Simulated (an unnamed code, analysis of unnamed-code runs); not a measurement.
# monolayer CdPS3 with V_S (site 1), part 2 of 3

Question: what does V_S (site 1) cost in monolayer CdPS3, which spin state does it take, and where do its states lie against the vacuum level? Model: a cell of 40 host atoms with 1 S taken out, with vacuum above and below.

unnamed code; plane-wave PAW DFT, PBE; supercells relaxed in a periodic cell with vacuum, the primitive cell and the final single points with the Coulomb interaction cut along the normal.

So far. Step 4 (Band edges against the vacuum level): The band edges were searched for over the zone, on the density of this mesh. The valence top lies 6.20 eV and the conduction bottom 4.31 eV below the vacuum level: a gap of 1.88 eV.

### 5. Relaxing the neutral defect

Level of this step: plane-wave PAW DFT, PBE, fully periodic cell with vacuum; relaxation of a defect in a monolayer at fixed charge, a uniform background where charged (unnamed code).

Atoms start from random displacements, so no symmetry is imposed. The relaxation runs in a plain periodic cell, 17 Å high against 34 Å with the cut-off, with 14 Å between the perfect sheet and its image; that is cheaper, but a defect with a dipole feels the field of its images there.

q0.relax/input.yaml reads:

```yaml
crystal:
  lattice:
    - [12.58989613, 0.00089298, 0.0]
    - [-6.29378815, 10.90383951, 0.0]
    - [0.0, 0.0, 17.0]
  atoms:
    - { symbol: Cd, position: [0.16664827, 0.33339138, 0.5] }
    - { symbol: Cd, position: [0.33339138, 0.16664827, 0.5] }
    - { symbol: P, position: [-4.292e-05, -4.292e-05, 0.56632881] }
    - { symbol: P, position: [8.257e-05, 8.257e-05, 0.43367119] }
    - { symbol: S, position: [0.15588489, 0.49989895, 0.6002968] }
    - { symbol: S, position: [0.49989895, 0.15588489, 0.6002968] }
    - { symbol: S, position: [0.0001407, 0.34415476, 0.3997032] }
    - { symbol: S, position: [0.15609805, 0.15609805, 0.39983285] }
    - { symbol: S, position: [0.34415476, 0.0001407, 0.3997032] }
    - { symbol: Cd, position: [0.16664827, 0.83339138, 0.5] }
    - { symbol: Cd, position: [0.33339138, 0.66664827, 0.5] }
    - { symbol: P, position: [-4.292e-05, 0.49995708, 0.56632881] }
    - { symbol: P, position: [8.257e-05, 0.50008257, 0.43367119] }
    - { symbol: S, position: [0.15588489, 0.99989895, 0.6002968] }
    - { symbol: S, position: [0.3439416, 0.8439416, 0.60016715] }
    - { symbol: S, position: [0.49989895, 0.65588489, 0.6002968] }
    - { symbol: S, position: [0.0001407, 0.84415476, 0.3997032] }
    - { symbol: S, position: [0.15609805, 0.65609805, 0.39983285] }
    - { symbol: S, position: [0.34415476, 0.5001407, 0.3997032] }
    - { symbol: Cd, position: [0.66664827, 0.33339138, 0.5] }
    - { symbol: Cd, position: [0.83339138, 0.16664827, 0.5] }
    - { symbol: P, position: [0.49995708, -4.292e-05, 0.56632881] }
    - { symbol: P, position: [0.50008257, 8.257e-05, 0.43367119] }
    - { symbol: S, position: [0.65588489, 0.49989895, 0.6002968] }
    - { symbol: S, position: [0.8439416, 0.3439416, 0.60016715] }
    - { symbol: S, position: [0.99989895, 0.15588489, 0.6002968] }
    - { symbol: S, position: [0.5001407, 0.34415476, 0.3997032] }
    - { symbol: S, position: [0.65609805, 0.15609805, 0.39983285] }
    - { symbol: S, position: [0.84415476, 0.0001407, 0.3997032] }
    - { symbol: Cd, position: [0.66664827, 0.83339138, 0.5] }
    - { symbol: Cd, position: [0.83339138, 0.66664827, 0.5] }
    - { symbol: P, position: [0.49995708, 0.49995708, 0.56632881] }
    - { symbol: P, position: [0.50008257, 0.50008257, 0.43367119] }
    - { symbol: S, position: [0.65588489, 0.99989895, 0.6002968] }
    - { symbol: S, position: [0.8439416, 0.8439416, 0.60016715] }
    - { symbol: S, position: [0.99989895, 0.65588489, 0.6002968] }
    - { symbol: S, position: [0.5001407, 0.84415476, 0.3997032] }
    - { symbol: S, position: [0.65609805, 0.65609805, 0.39983285] }
    - { symbol: S, position: [0.84415476, 0.5001407, 0.3997032] }
basis:
  ecutwfc: 420
  xc_grid: 2
hamiltonian:
  xc: pbe
kpoints:
  mp_grid: { grid: [1, 1, 1] }
scf:
  occupations: { method: fixed }
  max_iter: 100
output:
  forces: true
relax:
  f_tol: 0.03
  max_steps: 80
  random_displacement: { amplitude: 0.08, seed: 9265 }
```

Run with:

```sh
> dft run input.yaml --threads 4 --pin off --max-ram 15073MiB --backend cpu --events-out ev --progress --plain --runs-dir out
```

Numbers of over 12 decimals in the logs are rounded to 6 here.

The log of the run:

```text
[...]
Crystal: 39 atoms, lattice volume = 2333.825 Å³
Basis set: ecut = 420 eV, 45525 PW (Γ), exchange–correlation on 180×180×240 points (8 copies of the dense FFT grid, shifted against one another)
Bands: 208, of which v1, the nominal top of the filled ones, is band 169 counted from 1 (168 counted from 0)
Symmetry: 1 space group operations
k-points: 1
[...]
SCF iter   1: F=—  HF=-92842.584015 eV  |F-HF|=—  |Δ(HF+E_count)|=         —  Δρ=1.20e-3  dr2=4.35e-2  ethr=1.77e-3  ⟨swp⟩=7.0  Hψ=781  notcnv=0  defer=37
[...]
SCF iter   6: F=-92842.570603 eV  HF=-92842.570603 eV  |F-HF|=7.63e-7  |Δ(HF+E_count)|=   3.16e-6  Δρ=8.88e-6  dr2=2.56e-6  ethr=6.66e-9  ⟨swp⟩=5.0  Hψ=674  notcnv=0
SCF 1 converged in 6 iterations: F = -92842.570603 eV  dr2 = 2.56e-6
[...]
relax step   1: F+E_penalty+E_count = -92842.57060349 eV  Δ(F+E_penalty+E_count) = +0.000e0 eV  max|allowed force component| = 3.547e0 eV/Å  Δτ_max = 0.0000 Å  (6 SCF iters, dr2 threshold 2.25e-5 eV, accepted)
[...]
relax step   2: F+E_penalty+E_count = -92843.64403819 eV  Δ(F+E_penalty+E_count) = -1.073e0 eV  max|allowed force component| = 9.790e-1 eV/Å  Δτ_max = 0.1949 Å  (6 SCF iters, dr2 threshold 1.00e-4 eV, accepted)
relax step   3: F+E_penalty+E_count = -92843.84844527 eV  Δ(F+E_penalty+E_count) = -2.044e-1 eV  max|allowed force component| = 4.568e-1 eV/Å  Δτ_max = 0.0823 Å  (5 SCF iters, dr2 threshold 5.99e-5 eV, accepted)
relax step   4: F+E_penalty+E_count = -92843.89732728 eV  Δ(F+E_penalty+E_count) = -4.888e-2 eV  max|allowed force component| = 1.112e-1 eV/Å  Δτ_max = 0.0630 Å  (5 SCF iters, dr2 threshold 1.59e-5 eV, accepted)
relax step   5: F+E_penalty+E_count = -92843.90503350 eV  Δ(F+E_penalty+E_count) = -7.706e-3 eV  max|allowed force component| = 1.718e-1 eV/Å  Δτ_max = 0.1282 Å  (8 SCF iters, accepted)
relax step   6: F+E_penalty+E_count = -92843.92780099 eV  Δ(F+E_penalty+E_count) = -2.277e-2 eV  max|allowed force component| = 3.220e-2 eV/Å  Δτ_max = 0.0437 Å  (6 SCF iters, dr2 threshold 1.84e-6 eV, accepted)
[...]
relax step   7: F+E_penalty+E_count = -92843.92937055 eV  Δ(F+E_penalty+E_count) = -1.570e-3 eV  max|allowed force component| = 1.972e-2 eV/Å  Δτ_max = 0.0166 Å  (7 SCF iters, accepted)
SCF converged after 7 iterations
Free energy (F): -92843.929371 eV
[...]
Internal energy: -92843.929371 eV  (E = F + TS)
E sigma→0 (E₀):  -92843.929371 eV
Fermi energy:    -1.813215 eV
[...]
--- Forces (eV/Å), atoms counted from 1 ---
  atom   1  Cd     0.01600410    -0.00536722    -0.00836418
  atom   2  Cd    -0.01058274     0.01576464    -0.00839912
  atom   3  P      0.00591041     0.00633782    -0.01673582
  atom   4  P     -0.00028235     0.00323366    -0.01400347
  atom   5  S     -0.00371149    -0.00069815    -0.00171452
  atom   6  S     -0.00333454     0.00275222    -0.00454077
  atom   7  S     -0.00944109     0.00086480     0.00407989
  atom   8  S      0.00385864     0.00365178     0.01192411
  atom   9  S      0.00704184    -0.00430683    -0.00043992
  atom  10  Cd     0.00331454    -0.01462959    -0.00311562
  atom  11  Cd    -0.00308037     0.00558615     0.00698935
  atom  12  P      0.00311937    -0.00072345     0.00078157
  atom  13  P      0.00785530     0.00209820     0.00349593
  atom  14  S     -0.01151292    -0.00142473     0.00858066
  atom  15  S     -0.00201805    -0.00336313    -0.00496638
  atom  16  S      0.00657045     0.00027781     0.00276847
  atom  17  S      0.00226706    -0.00951851     0.00676871
  atom  18  S      0.00217485    -0.00302168    -0.00713983
  atom  19  S      0.00040466     0.00570489     0.00676126
  atom  20  Cd     0.00603662    -0.00070466     0.00470199
  atom  21  Cd    -0.00751712    -0.00408757    -0.00576371
  atom  22  P     -0.00432214     0.00004241     0.00831633
  atom  23  P     -0.00439821     0.00139335     0.01154545
  atom  24  S     -0.00053681     0.00788131     0.00288725
[...]
atom  32  P      0.00808411     0.01082079    -0.01561505
  atom  33  P     -0.01192123    -0.01592711    -0.01250271
  atom  34  S      0.01586260    -0.00660609    -0.00319842
  atom  35  S      0.00202036     0.00305910     0.00377037
  atom  36  S     -0.01148852     0.00646896    -0.00089120
  atom  37  S      0.00531407    -0.00787371    -0.00057165
  atom  38  S      0.00294272     0.00529695     0.01971788
  atom  39  S     -0.01157182    -0.00297355     0.00315242
  max |Σ_I F_I| component: 5.74e-6 eV/Å
--- Relaxed structure (7 steps of the walk, 7 accepted, 0 SCFs on fresh bases) ---
  F+E_penalty+E_count = -92843.92937055 eV   max|allowed force component| = 1.972e-2 eV/Å
  atoms:
    - { symbol: Cd, position: [0.151218, 0.330351, 0.484044] }
    - { symbol: Cd, position: [0.328837, 0.152494, 0.484031] }
    - { symbol: P, position: [0.008183, 0.009649, 0.565088] }
    - { symbol: P, position: [-0.002620, -0.001243, 0.432390] }
    - { symbol: S, position: [0.157367, 0.496018, 0.595308] }
    - { symbol: S, position: [0.494661, 0.158528, 0.595297] }
    - { symbol: S, position: [-0.012677, 0.341411, 0.393166] }
    - { symbol: S, position: [0.150555, 0.151991, 0.391103] }
    - { symbol: S, position: [0.339960, -0.011266, 0.393066] }
    - { symbol: Cd, position: [0.163937, 0.828544, 0.499961] }
    - { symbol: Cd, position: [0.339147, 0.669832, 0.503799] }
    - { symbol: P, position: [0.001039, 0.498683, 0.564428] }
    - { symbol: P, position: [-0.003220, 0.501177, 0.431294] }
    - { symbol: S, position: [0.168781, 1.014990, 0.594614] }
    - { symbol: S, position: [0.341805, 0.846703, 0.599803] }
    - { symbol: S, position: [0.506586, 0.662443, 0.600996] }
    - { symbol: S, position: [-0.005048, 0.839974, 0.402407] }
    - { symbol: S, position: [0.155599, 0.654558, 0.398832] }
    - { symbol: S, position: [0.340813, 0.497531, 0.405845] }
    - { symbol: Cd, position: [0.668492, 0.340715, 0.504147] }
    - { symbol: Cd, position: [0.826793, 0.165204, 0.499983] }
    - { symbol: P, position: [0.497292, 0.002284, 0.564205] }
    - { symbol: P, position: [0.499818, -0.001766, 0.431060] }
    - { symbol: S, position: [0.660718, 0.507943, 0.601281] }
    - { symbol: S, position: [0.845357, 0.343250, 0.599957] }
    - { symbol: S, position: [1.013338, 0.170145, 0.594547] }
    - { symbol: S, position: [0.496379, 0.342068, 0.406050] }
    - { symbol: S, position: [0.653194, 0.157099, 0.398724] }
    - { symbol: S, position: [0.838651, -0.003646, 0.402284] }
    - { symbol: Cd, position: [0.667479, 0.829127, 0.504318] }
    - { symbol: Cd, position: [0.828130, 0.668945, 0.504922] }
    - { symbol: P, position: [0.489109, 0.490677, 0.576563] }
    - { symbol: P, position: [0.497416, 0.498687, 0.444025] }
    - { symbol: S, position: [0.652279, 1.002608, 0.600637] }
    - { symbol: S, position: [0.855543, 0.857023, 0.604852] }
    - { symbol: S, position: [1.001576, 0.653802, 0.600865] }
    - { symbol: S, position: [0.502847, 0.843301, 0.400056] }
    - { symbol: S, position: [0.648703, 0.649783, 0.400713] }
    - { symbol: S, position: [0.841965, 0.504430, 0.400346] }
```

The job ended after 54 s (4 threads of Arm Neoverse V2, shared host; peak memory 1.9 GiB).

In the next tables energies count from the displaced start, and moves from the positions in the input.

Relaxation path:

```
step  energy less that of the first step (eV)  largest force component (eV/Å)
   1                                   0.0000                          3.5471
   2                                  -1.0734                          0.9790
   3                                  -1.2778                          0.4568
   4                                  -1.3267                          0.1112
   5                                  -1.3344                          0.1718
   6                                  -1.3572                          0.0322
   7                                  -1.3588                          0.0197
```

The atoms that moved most (Å, from the sites as typed, ahead of the random displacement, the mean shift of all atoms taken out):

```
atom      dx      dy      dz  length
 Cd2   0.048  -0.156  -0.261   0.308
 Cd1  -0.159  -0.035  -0.260   0.307
 P32  -0.062  -0.103   0.185   0.221
 S14   0.084   0.163  -0.086   0.202
 S26   0.096   0.153  -0.087   0.201
 P33  -0.009  -0.017   0.187   0.188
 S35   0.080   0.141   0.090   0.185
  S9   0.035  -0.126  -0.102   0.166
```

Final coordinates:

```xyz
39
Lattice="12.5899 0.0009 0.0000 -6.2938 10.9038 0.0000 0.0000 0.0000 17.0000" Properties=species:S:1:pos:R:3
Cd   -0.1753    3.6022    8.2287
Cd    3.1803    1.6631    8.2285
P     0.0423    0.1052    9.6065
P    -0.0252   -0.0136    7.3506
S    -1.1406    5.4086   10.1202
S     5.2300    1.7290   10.1200
S    -2.3084    3.7227    6.6838
S     0.9389    1.6574    6.6487
S     4.3510   -0.1225    6.6821
Cd   -3.1507    9.0345    8.4993
Cd    0.0540    7.3040    8.5646
P    -3.1255    5.4376    9.5953
P    -3.1948    5.4647    7.3320
S    -4.2632   11.0674   10.1084
S    -1.0257    9.2326   10.1966
S     2.2086    7.2236   10.2169
S    -5.3502    9.1589    6.8409
S    -2.1607    7.1373    6.7801
S     1.1594    5.4253    6.8994
Cd    6.2719    3.7157    8.5705
Cd    9.3695    1.8021    8.4997
P     6.2465    0.0253    9.5915
P     6.3038   -0.0188    7.3280
S     5.1215    5.5391   10.2218
S     8.4826    3.7435   10.1993
S    11.6870    1.8561   10.1073
S     4.0965    3.7303    6.9029
S     7.2349    1.7136    6.7783
S    10.5815   -0.0390    6.8388
Cd    3.1851    9.0413    8.5734
Cd    6.2159    7.2948    8.5837
P     3.0696    5.3507    9.8016
P     3.1238    5.4381    7.5484
S     1.9019   10.9329   10.2108
S     5.3773    9.3456   10.2825
S     8.4948    7.1298   10.2147
S     1.0232    9.1957    6.8009
S     4.0775    7.0857    6.8121
S     7.4255    5.5010    6.8059
```

Neighbours of the ideal centre at the end:

```
atom  distance (Å)
 P32         1.881
 Cd2         3.047
 Cd1         3.066
 P33         3.288
 S24         3.455
 S16         3.473
 S14         3.591
 S26         3.608
```

With the common shift of the atoms taken out, the largest displacement is 0.31 Å, and the sheet with its defect is 0.22 Å thicker than the perfect one.

(Part 2 of 3 ends here.)

[Logs are printed without paths, hosts, clocks, repeated set-up lines and the standing remarks that a program may print on its own settings, such as how far it seeks lower states.]

[Hosts, paths, dates, database ids (printed as entryN), source tags and the programs' standing remarks are cut or masked in the printed files.]

[Maps of the electrostatic potential energy from the unnamed code leave out the sawtooth potential of an applied field or a dipole correction, so their vacuum need not be flat.]
